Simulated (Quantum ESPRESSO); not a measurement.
# NaI (Fm-3m): thermal conductivity from displaced supercells, part 2 of 5

Aim: the lattice thermal conductivity of NaI, from forces on displaced supercells.

What experiment has found for this phase:
- thermal conductivity 1.8 W/m/K near room temperature (given in “Combining the AFLOW GIBBS and Elastic Libraries to efficiently and robustly screen thermo-mechanical properties of solids”, 2017, arXiv:1611.05714)
- thermal conductivity 1.8 W/m/K near room temperature (given in “Predicting the lattice thermal conductivity of solids by solving the Boltzmann transport equation: AFLOW - AAPL an automated, accurate and efficient framework”, 2017, arXiv:1611.05481)

Quantum ESPRESSO 7.5; DFT PBE, scalar-relativistic, plane waves, GBRV ultrasoft pseudopotentials.

So far. Step 2 (Probe on a coarse mesh): The start is under 0.46 GPa at this level and looks like an insulator or semiconductor on this mesh.

## Step 3: Finding the static equilibrium

Phonons are second derivatives about a minimum, so cell and atoms are relaxed first, inside the symmetry of the start.

relax.in

```
&control
   calculation = 'vc-relax'
   prefix = 'x'
   outdir = './tmp'
   pseudo_dir = './pseudo'
   tprnfor = .true.
   tstress = .true.
   forc_conv_thr = 2.0d-05
   etot_conv_thr = 1.0d-07
   nstep = 40
/
&system
   ibrav = 0
   nat = 2
   ntyp = 2
   ecutwfc = 45.0
   ecutrho = 270.0
   occupations = 'fixed'
   nbnd = 10
/
&electrons
   conv_thr = 1.0d-11
   mixing_beta = 0.7
   electron_maxstep = 100
/
&ions
/
&cell
   press_conv_thr = 0.1
/
ATOMIC_SPECIES
 Na     22.9898  Na.upf
 I     126.9045  I.upf
CELL_PARAMETERS angstrom
     0.000000000    3.236400000    3.236400000
     3.236400000    0.000000000    3.236400000
     3.236400000    3.236400000    0.000000000
ATOMIC_POSITIONS crystal
 Na     0.000000000   0.000000000   0.000000000
 I      0.500000000   0.500000000   0.500000000
K_POINTS automatic
 6 6 6 0 0 0
```

Started as:

```sh
$ OMP_NUM_THREADS=1 mpirun -n 8 pw.x -nk 8 -in relax.in > relax.out
```

Log:

```text
[banner, memory and clock lines left out]
Program PWSCF v.7.5

     Message from routine setup:
     using ibrav=0 with symmetry is DISCOURAGED, use correct ibrav instead

     G-vector sticks info

     bravais-lattice index     =            0
     lattice parameter (alat)  =       8.6492  a.u.
     unit-cell volume          =     457.5233 (a.u.)^3
     number of atoms/cell      =            2
     number of atomic types    =            2
     number of electrons       =        16.00
     number of Kohn-Sham states=           10
     kinetic-energy cutoff     =      45.0000  Ry
     charge density cutoff     =     270.0000  Ry
     scf convergence threshold =      1.0E-11
     mixing beta               =       0.7000
     number of iterations used =            8  plain     mixing
     energy convergence thresh.=      1.0E-07
     force convergence thresh. =      2.0E-05
     press convergence thresh. =      1.0E-01
     Exchange-correlation= SLA  PW   PBE  PBE
                           (   1   4   3   4   0   0   0)
     nstep                     =           40

     celldm(1)=   8.649202  celldm(2)=   0.000000  celldm(3)=   0.000000
     celldm(4)=   0.000000  celldm(5)=   0.000000  celldm(6)=   0.000000

     crystal axes: (cart. coord. in units of alat)
               a(1) = (   0.000000   0.707107   0.707107 )
               a(2) = (   0.707107   0.000000   0.707107 )
               a(3) = (   0.707107   0.707107   0.000000 )

     reciprocal axes: (cart. coord. in units 2 pi/alat)
               b(1) = ( -0.707107  0.707107  0.707107 )
               b(2) = (  0.707107 -0.707107  0.707107 )
               b(3) = (  0.707107  0.707107 -0.707107 )

     PseudoPot. # 1 for Na read from file:
     ./pseudo/Na.upf
     Pseudo is Ultrasoft, Zval =  9.0
     Using radial grid of  819 points,  5 beta functions with:
                l(1) =   0
                l(2) =   0
                l(3) =   1
                l(4) =   1
                l(5) =   2
     Q(r) pseudized with  8 coefficients,  rinner =    1.250   1.250   1.250
                                                       1.250   1.250

     PseudoPot. # 2 for I  read from file:
     ./pseudo/I.upf
     Pseudo is Ultrasoft + core correction, Zval =  7.0
     Using radial grid of  893 points,  6 beta functions with:
                l(1) =   0
                l(2) =   0
                l(3) =   1
                l(4) =   1
                l(5) =   2
                l(6) =   2
     Q(r) pseudized with  8 coefficients,  rinner =    1.500   1.500   1.500
                                                       1.500   1.500

     atomic species   valence    mass     pseudopotential
     Na                9.00    22.98980     Na( 1.00)
     I                 7.00   126.90450     I ( 1.00)

     48 Sym. Ops., with inversion, found

   Cartesian axes

     site n.     atom                  positions (alat units)
         1        Na     tau(   1) = (   0.0000000   0.0000000   0.0000000  )
         2        I      tau(   2) = (   0.7071068   0.7071068   0.7071068  )

     number of k points=    16
                       cart. coord. in units 2pi/alat
        k(    1) = (   0.0000000   0.0000000   0.0000000), wk =   0.0092593
        k(    2) = (   0.1178511   0.1178511  -0.1178511), wk =   0.0740741
        k(    3) = (   0.2357023   0.2357023  -0.2357023), wk =   0.0740741
        k(    4) = (  -0.3535534  -0.3535534   0.3535534), wk =   0.0370370
        k(    5) = (   0.2357023   0.0000000  -0.0000000), wk =   0.0555556
        k(    6) = (   0.3535534   0.1178511  -0.1178511), wk =   0.2222222
        k(    7) = (  -0.2357023  -0.4714045   0.4714045), wk =   0.2222222
        k(    8) = (  -0.1178511  -0.3535534   0.3535534), wk =   0.2222222
        k(    9) = (   0.0000000  -0.2357023   0.2357023), wk =   0.1111111
        k(   10) = (   0.4714045   0.0000000  -0.0000000), wk =   0.0555556
        k(   11) = (  -0.1178511  -0.5892557   0.5892557), wk =   0.2222222
        k(   12) = (  -0.0000000  -0.4714045   0.4714045), wk =   0.1111111
        k(   13) = (  -0.7071068   0.0000000   0.0000000), wk =   0.0277778
        k(   14) = (  -0.2357023  -0.4714045   0.7071068), wk =   0.2222222
        k(   15) = (  -0.1178511  -0.3535534   0.5892557), wk =   0.2222222
        k(   16) = (  -0.7071068   0.2357023   0.0000000), wk =   0.1111111

     Dense  grid:    34327 G-vectors     FFT dimensions: (  45,  45,  45)

     Smooth grid:    18643 G-vectors     FFT dimensions: (  40,  40,  40)

     Check: negative core charge=   -0.000002

     Initial potential from superposition of free atoms

     starting charge      15.9936, renormalised to      16.0000
     Starting wfcs are    9 randomized atomic wfcs +    1 random wfcs

     per-process dynamical memory:    31.1 Mb

     Self-consistent Calculation

     iteration #  1     ecut=    45.00 Ry     beta= 0.70
     Davidson diagonalization with overlap
     ethr =  1.00E-02,  avg # of iterations =  5.1

     Threshold (ethr) on eigenvalues was too large:
     Diagonalizing with lowered threshold

     Davidson diagonalization with overlap
     ethr =  1.32E-04,  avg # of iterations =  4.3

     total energy              =    -161.17946632 Ry
     estimated scf accuracy    <       0.01978669 Ry

     iteration #  2     ecut=    45.00 Ry     beta= 0.70
     Davidson diagonalization with overlap
     ethr =  1.24E-04,  avg # of iterations =  2.4

     total energy              =    -161.18402446 Ry
     estimated scf accuracy    <       0.00194835 Ry

     iteration #  3     ecut=    45.00 Ry     beta= 0.70
     Davidson diagonalization with overlap
     ethr =  1.22E-05,  avg # of iterations =  3.3

     total energy              =    -161.18440668 Ry
     estimated scf accuracy    <       0.00008979 Ry

     iteration #  4     ecut=    45.00 Ry     beta= 0.70
     Davidson diagonalization with overlap
     ethr =  5.61E-07,  avg # of iterations =  4.7

     total energy              =    -161.18442545 Ry
     estimated scf accuracy    <       0.00000823 Ry

     iteration #  5     ecut=    45.00 Ry     beta= 0.70
     Davidson diagonalization with overlap
     ethr =  5.14E-08,  avg # of iterations =  2.4

     total energy              =    -161.18442696 Ry
     estimated scf accuracy    <       0.00000068 Ry

     iteration #  6     ecut=    45.00 Ry     beta= 0.70
     Davidson diagonalization with overlap
     ethr =  4.23E-09,  avg # of iterations =  3.8

     total energy              =    -161.18442730 Ry
     estimated scf accuracy    <       0.00000022 Ry

     iteration #  7     ecut=    45.00 Ry     beta= 0.70
[...]
a(3) = (   0.713796   0.713796   0.000000 )

     reciprocal axes: (cart. coord. in units 2 pi/alat)
               b(1) = ( -0.700481  0.700481  0.700481 )
               b(2) = (  0.700481 -0.700481  0.700481 )
               b(3) = (  0.700481  0.700481 -0.700481 )

     PseudoPot. # 1 for Na read from file:
     ./pseudo/Na.upf
     Pseudo is Ultrasoft, Zval =  9.0
     Using radial grid of  819 points,  5 beta functions with:
                l(1) =   0
                l(2) =   0
                l(3) =   1
                l(4) =   1
                l(5) =   2
     Q(r) pseudized with  8 coefficients,  rinner =    1.250   1.250   1.250
[...]
PseudoPot. # 2 for I  read from file:
     ./pseudo/I.upf
     Pseudo is Ultrasoft + core correction, Zval =  7.0
     Using radial grid of  893 points,  6 beta functions with:
                l(1) =   0
                l(2) =   0
                l(3) =   1
                l(4) =   1
                l(5) =   2
                l(6) =   2
     Q(r) pseudized with  8 coefficients,  rinner =    1.500   1.500   1.500
[...]
atomic species   valence    mass     pseudopotential
     Na                9.00    22.98980     Na( 1.00)
     I                 7.00   126.90450     I ( 1.00)

     48 Sym. Ops., with inversion, found

   Cartesian axes

     site n.     atom                  positions (alat units)
         1        Na     tau(   1) = (   0.0000000  -0.0000000  -0.0000000  )
         2        I      tau(   2) = (   0.7137956   0.7137956   0.7137956  )

     number of k points=    16
                       cart. coord. in units 2pi/alat
[...]
k(    9) = (  -0.0000000  -0.2334935   0.2334935), wk =   0.1111111
        k(   10) = (   0.4669871   0.0000000   0.0000000), wk =   0.0555556
        k(   11) = (  -0.1167468  -0.5837338   0.5837338), wk =   0.2222222
        k(   12) = (  -0.0000000  -0.4669871   0.4669871), wk =   0.1111111
        k(   13) = (  -0.7004806   0.0000000   0.0000000), wk =   0.0277778
        k(   14) = (  -0.2334935  -0.4669871   0.7004806), wk =   0.2222222
        k(   15) = (  -0.1167468  -0.3502403   0.5837338), wk =   0.2222222
        k(   16) = (  -0.7004806   0.2334935   0.0000000), wk =   0.1111111

     Dense  grid:    35149 G-vectors     FFT dimensions: (  45,  45,  45)

     Smooth grid:    19195 G-vectors     FFT dimensions: (  40,  40,  40)

     Check: negative core charge=   -0.000002

     Initial potential from superposition of free atoms

     starting charge      15.9936, renormalised to      16.0000
     Starting wfcs are    9 randomized atomic wfcs +    1 random wfcs

     per-process dynamical memory:    40.2 Mb

     Self-consistent Calculation

[...]
total energy              =    -161.17984618 Ry
[...]
iteration #  2     ecut=    45.00 Ry     beta= 0.70
     Davidson diagonalization with overlap
     ethr =  1.27E-04,  avg # of iterations =  2.0

     total energy              =    -161.18425441 Ry
     estimated scf accuracy    <       0.00191326 Ry

     iteration #  3     ecut=    45.00 Ry     beta= 0.70
     Davidson diagonalization with overlap
     ethr =  1.20E-05,  avg # of iterations =  2.0

     total energy              =    -161.18462667 Ry
     estimated scf accuracy    <       0.00008916 Ry

     iteration #  4     ecut=    45.00 Ry     beta= 0.70
     Davidson diagonalization with overlap
     ethr =  5.57E-07,  avg # of iterations =  3.7

     total energy              =    -161.18464018 Ry
     estimated scf accuracy    <       0.00000363 Ry

     iteration #  5     ecut=    45.00 Ry     beta= 0.70
     Davidson diagonalization with overlap
     ethr =  2.27E-08,  avg # of iterations =  2.0

     total energy              =    -161.18464112 Ry
     estimated scf accuracy    <       0.00000037 Ry

     iteration #  6     ecut=    45.00 Ry     beta= 0.70
     Davidson diagonalization with overlap
     ethr =  2.29E-09,  avg # of iterations =  2.5

     total energy              =    -161.18464130 Ry
     estimated scf accuracy    <       0.00000008 Ry

     iteration #  7     ecut=    45.00 Ry     beta= 0.70
     Davidson diagonalization with overlap
     ethr =  5.05E-10,  avg # of iterations =  2.1

     total energy              =    -161.18464132 Ry
     estimated scf accuracy    <          1.5E-10 Ry

     iteration #  8     ecut=    45.00 Ry     beta= 0.70
     Davidson diagonalization with overlap
     ethr =  9.46E-13,  avg # of iterations =  8.7

     total energy              =    -161.18464132 Ry
     estimated scf accuracy    <          7.7E-11 Ry

     iteration #  9     ecut=    45.00 Ry     beta= 0.70
     Davidson diagonalization with overlap
     ethr =  4.78E-13,  avg # of iterations =  2.0

     End of self-consistent calculation

          k = 0.0000 0.0000 0.0000 (  2421 PWs)   bands (ev):

[...]
k = 0.1167 0.1167-0.1167 (  2397 PWs)   bands (ev):

[...]
k = 0.2335 0.2335-0.2335 (  2424 PWs)   bands (ev):

[...]
k =-0.3502-0.3502 0.3502 (  2392 PWs)   bands (ev):

[...]
k = 0.2335 0.0000 0.0000 (  2405 PWs)   bands (ev):

[...]
k = 0.3502 0.1167-0.1167 (  2398 PWs)   bands (ev):

[...]
k =-0.2335-0.4670 0.4670 (  2390 PWs)   bands (ev):

[...]
k =-0.1167-0.3502 0.3502 (  2397 PWs)   bands (ev):

[...]
k =-0.0000-0.2335 0.2335 (  2403 PWs)   bands (ev):

   -49.0484 -20.9649 -20.9634 -20.9627  -9.2702   0.3096   1.0714   1.4101
     6.7866   8.6472

          k = 0.4670 0.0000 0.0000 (  2397 PWs)   bands (ev):

   -49.0484 -20.9654 -20.9638 -20.9638  -9.1620  -0.0061   0.9679   0.9679
     6.5248   7.4826

          k =-0.1167-0.5837 0.5837 (  2398 PWs)   bands (ev):

   -49.0483 -20.9659 -20.9644 -20.9638  -9.0908  -0.1693   0.6031   0.9125
     6.5259   7.7112

          k =-0.0000-0.4670 0.4670 (  2381 PWs)   bands (ev):

   -49.0483 -20.9655 -20.9651 -20.9634  -9.0850   0.0291   0.1450   1.0432
     7.0753   8.5526

          k =-0.7005 0.0000 0.0000 (  2402 PWs)   bands (ev):

   -49.0483 -20.9661 -20.9641 -20.9641  -9.0723  -0.2933   0.8119   0.8119
     5.9921   7.1292

          k =-0.2335-0.4670 0.7005 (  2399 PWs)   bands (ev):

   -49.0484 -20.9657 -20.9642 -20.9634  -9.1327  -0.0839   0.6529   1.0386
     7.3679   8.2699

          k =-0.1167-0.3502 0.5837 (  2396 PWs)   bands (ev):

   -49.0483 -20.9659 -20.9646 -20.9637  -9.0850  -0.1163   0.4078   0.9076
     7.4872   8.1324

          k =-0.7005 0.2335 0.0000 (  2402 PWs)   bands (ev):

   -49.0483 -20.9656 -20.9646 -20.9642  -9.0667  -0.0688   0.4708   0.6766
     6.8281   8.0362

     highest occupied, lowest unoccupied level (ev):     1.5188    5.0862

!    total energy              =    -161.18464132 Ry
     estimated scf accuracy    <          9.0E-14 Ry

     The total energy is the sum of the following terms:
     one-electron contribution =     -86.27362224 Ry
     hartree contribution      =      47.29681232 Ry
     xc contribution           =     -62.81630493 Ry
     ewald contribution        =     -59.39152647 Ry

     convergence has been achieved in   9 iterations

     Forces acting on atoms (cartesian axes, Ry/au):

     atom    1 type  1   force =    -0.00000000   -0.00000000    0.00000000
     atom    2 type  2   force =    -0.00000000    0.00000000   -0.00000000

     Total force =     0.000000     Total SCF correction =     0.000000

     Computing stress (Cartesian axis) and pressure

          total   stress  (Ry/bohr**3)                   (kbar)     P=        0.00
   0.00000002   0.00000000  -0.00000000            0.00        0.00       -0.00
  -0.00000000   0.00000002   0.00000000           -0.00        0.00        0.00
  -0.00000000  -0.00000000   0.00000002           -0.00       -0.00        0.00

     XML data file, charge density, pseudopotentials, collected wavefunctions
```

It took 13 s on 8 MPI ranks of Arm Neoverse V2, shared host.

Relaxation path:

| step | energy less that of the first step (eV) | largest force (eV/Å) | volume (Å³) |
| --- | --- | --- | --- |
| 1 | 0.0000 | 0.0000 | 67.80 |
| 2 | -0.0004 | 0.0000 | 67.96 |
| 3 | -0.0009 | 0.0000 | 68.13 |
| 4 | -0.0014 | 0.0000 | 68.39 |
| 5 | -0.0021 | 0.0000 | 68.79 |
| 6 | -0.0026 | 0.0000 | 69.38 |
| 7 | -0.0027 | 0.0000 | 69.73 |
| 8 | -0.0027 | 0.0000 | 69.74 |
| 9 | -0.0029 | 0.0000 | 69.74 |

| conventional cell, symmetrised | before | after | change |
| --- | --- | --- | --- |
| a (Å) | 6.473 | 6.534 | +0.9 % |
| b (Å) | 6.473 | 6.534 | +0.9 % |
| c (Å) | 6.473 | 6.534 | +0.9 % |
| volume (Å³/atom) | 33.90 | 34.87 | +2.9 % |

The relaxed structure:

```xyz
2
Lattice="0.0000 3.2670 3.2670 3.2670 0.0000 3.2670 3.2670 3.2670 0.0000" Properties=species:S:1:pos:R:3 pbc="T T T"
Na    0.0000    0.0000    0.0000
I     3.2670    3.2670    3.2670
```

Numbers from this step:

```
volume per atom   : 34.87 Å³
pressure          : 0 GPa
gap on the k-mesh : 3.567 eV
```

After the last step pw.x solved the final cell once more on a basis chosen for it, which moves the energy without moving the atoms.

[end of part 2 of 5]

[Logs are printed without paths, hosts, clocks, repeated set-up lines and the standing remarks that a program may print on its own settings, such as how far it seeks lower states.]

[Hosts, paths, dates, database ids (printed as entryN), source tags and the programs' standing remarks are cut or masked in the printed files.]

[A step with changed settings may run another functional than the one named; its input shows which.]

[Of the runs on displaced cells, only some may be shown.]
